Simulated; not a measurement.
**Magnetic starts on YbP**

Several magnetic starts are tried on YbP.

Program: an electronic-structure code. Level of theory: PBEsol with U = 4.8 eV on Yb f; plane waves, collinear spin, no spin–orbit coupling. Results are calculated unless marked as measured.

Most raw output is cut from this account.

## 1. Starting point

It takes space group Fm-3m (No. 225, cubic). Conventional cell: a = 5.551 Å, b = 5.551 Å, c = 5.551 Å, α = 90.00°, β = 90.00°, γ = 90.00°. Nearest to Yb lie 6 P at 2.78 Å. P has 6 Yb at 2.78 Å nearest. Farther neighbours are not listed.

Open 4f shells have many stationary orbital fillings and no spin–orbit coupling acts here, so energy differences of a few meV can stem from the filling and not from the order.

## 2. Which atoms carry moments

One run in the crystal's own cell, under PBEsol with U = 4.8 eV on Yb f, shows which elements keep a moment. Transition or f elements with 0.3 μB or more enter the spin model; moments induced on other atoms do not.

File input.yaml:

```yaml
crystal:
  lattice:
    - [0.0, 2.77575, 2.77575]
    - [2.77575, 0.0, 2.77575]
    - [2.77575, 2.77575, 0.0]
  atoms:
    - { symbol: Yb, position: [0.5, 0.5, 0.5], spin: 1.0 }
    - { symbol: P, position: [0.0, 0.0, 0.0] }
magnetization:
  spin_polarized: true
kpoints:
  mp_grid: { grid: [12, 12, 12] }
hamiltonian:
  xc: pbesol
  hubbard: { sites: [{ species: Yb, l: f, u_eff: 4.8 }] }
scf:
  occupations: { method: fermi_dirac, width: 0.1 }
output:
  eigenvalues: true
```

Command:

```sh
$ dft run input.yaml --threads 2 --pin off --max-ram 5120MiB --backend cpu --events-out ev --progress --plain --runs-dir out
```

Run time: 79 s. Hardware: 2 threads of Arm Neoverse V2, shared host; peak memory 0.54 GiB; 2.5 min of CPU time.

No atom keeps a moment above 0.05 μB.

The run ends non-magnetic; no element reaches 0.3 μB.

## 3. Parallel start

The parallel start is run again with a narrower occupation width, which is kinder to small moments.

Changes to input.yaml since step 2:

```diff
@@ -16,3 +16,3 @@
 scf:
-  occupations: { method: fermi_dirac, width: 0.1 }
+  occupations: { method: fermi_dirac, width: 0.08 }
 output:
```

Run time: 81 s. Hardware: 2 threads; peak memory 0.54 GiB; 2.6 min of CPU time.

No atom keeps a moment above 0.05 μB.

The run ends non-magnetic.

## 4. Compensated q=(0,0,1/2) +− start

Some crystals lose a parallel moment but keep an opposed one, so this pattern is tried.

input.yaml, the sections that differ from step 3:

```yaml
crystal:
  lattice:
    - [0.0, 2.77575, 2.77575]
    - [2.77575, 0.0, 2.77575]
    - [5.5515, 5.5515, 0.0]
  atoms:
    - { symbol: Yb, position: [0.5, 0.5, 0.25], spin: 1.0 }
    - { symbol: Yb, position: [0.5, 0.5, 0.75], spin: -1.0 }
    - { symbol: P, position: [0.0, 0.0, 0.0] }
    - { symbol: P, position: [0.0, 0.0, 0.5] }
kpoints:
  mp_grid: { grid: [12, 12, 6] }
output:
  eigenvalues: true
  write_density: true
  write_potential: true
  elf: true
  volumetric_format: npy
# magnetization, hamiltonian, scf: as in step 3
```

Run time: 6.1 min. Hardware: 2 threads; peak memory 0.84 GiB.

Spin moment in the sphere by atom:

```
atom  spin moment in the sphere (μB)
 Yb1                           0.523
 Yb2                          -0.523
  P3                           0.000
  P4                           0.000
```

The run ends antiferromagnetic.

## 5. Compensated q=(0,1/2,1/2) +− start

This run holds the same structure in another cell (b 3.926 → 7.851 Å, c 7.851 → 6.799 Å, α 60.0 → 30.0°, β 60.0 → 54.7°).

input.yaml, the sections that differ from step 4:

```yaml
crystal:
  lattice:
    - [0.0, 2.77575, 2.77575]
    - [5.5515, 0.0, 5.5515]
    - [5.5515, 2.77575, 2.77575]
  atoms:
    - { symbol: Yb, position: [0.5, 0.0, 0.5], spin: 1.0 }
    - { symbol: Yb, position: [0.5, 0.5, 0.5], spin: -1.0 }
    - { symbol: P, position: [0.0, 0.0, 0.0] }
    - { symbol: P, position: [0.0, 0.5, 0.0] }
kpoints:
  mp_grid: { grid: [12, 12, 12] }
output:
  eigenvalues: true
# magnetization, hamiltonian, scf: as in step 4
```

The job ended after 5.8 min (2 threads; peak memory 1.3 GiB).

The run was stopped unfinished when the time set aside for it ran out, so what it printed is not taken as a result.

## 6. Outcome

* start “parallel +”: non-magnetic, largest moment 0 μB, 0.0 meV an atom
* start “compensated q=(0,0,1/2) +−”: antiferromagnetic, largest moment 0.523 μB, 2.2 meV an atom

YbP kept no moment of 0.3 μB in the first parallel run. Of the further starts the lowest ends non-magnetic. Energies are taken at zero occupation width, and those of different cells carry their own mesh errors. Open 4f shells have many stationary orbital fillings and no spin–orbit coupling acts here, so energy differences of a few meV can stem from the filling and not from the order.

[Logs and program files are shortened in this print: banners, set-up blocks, solver, clock and traceback lines can be left out without a mark of their own.]

[Logs are printed without paths, hosts, clocks, repeated set-up lines and the standing remarks that a program may print on its own settings, such as how far it seeks lower states.]

[Hosts, paths, dates, database ids (printed as entryN), source tags and the programs' standing remarks are cut or masked in the printed files.]

[Where a cell is said to come from a database of computed structures, the database is the Materials Project.]
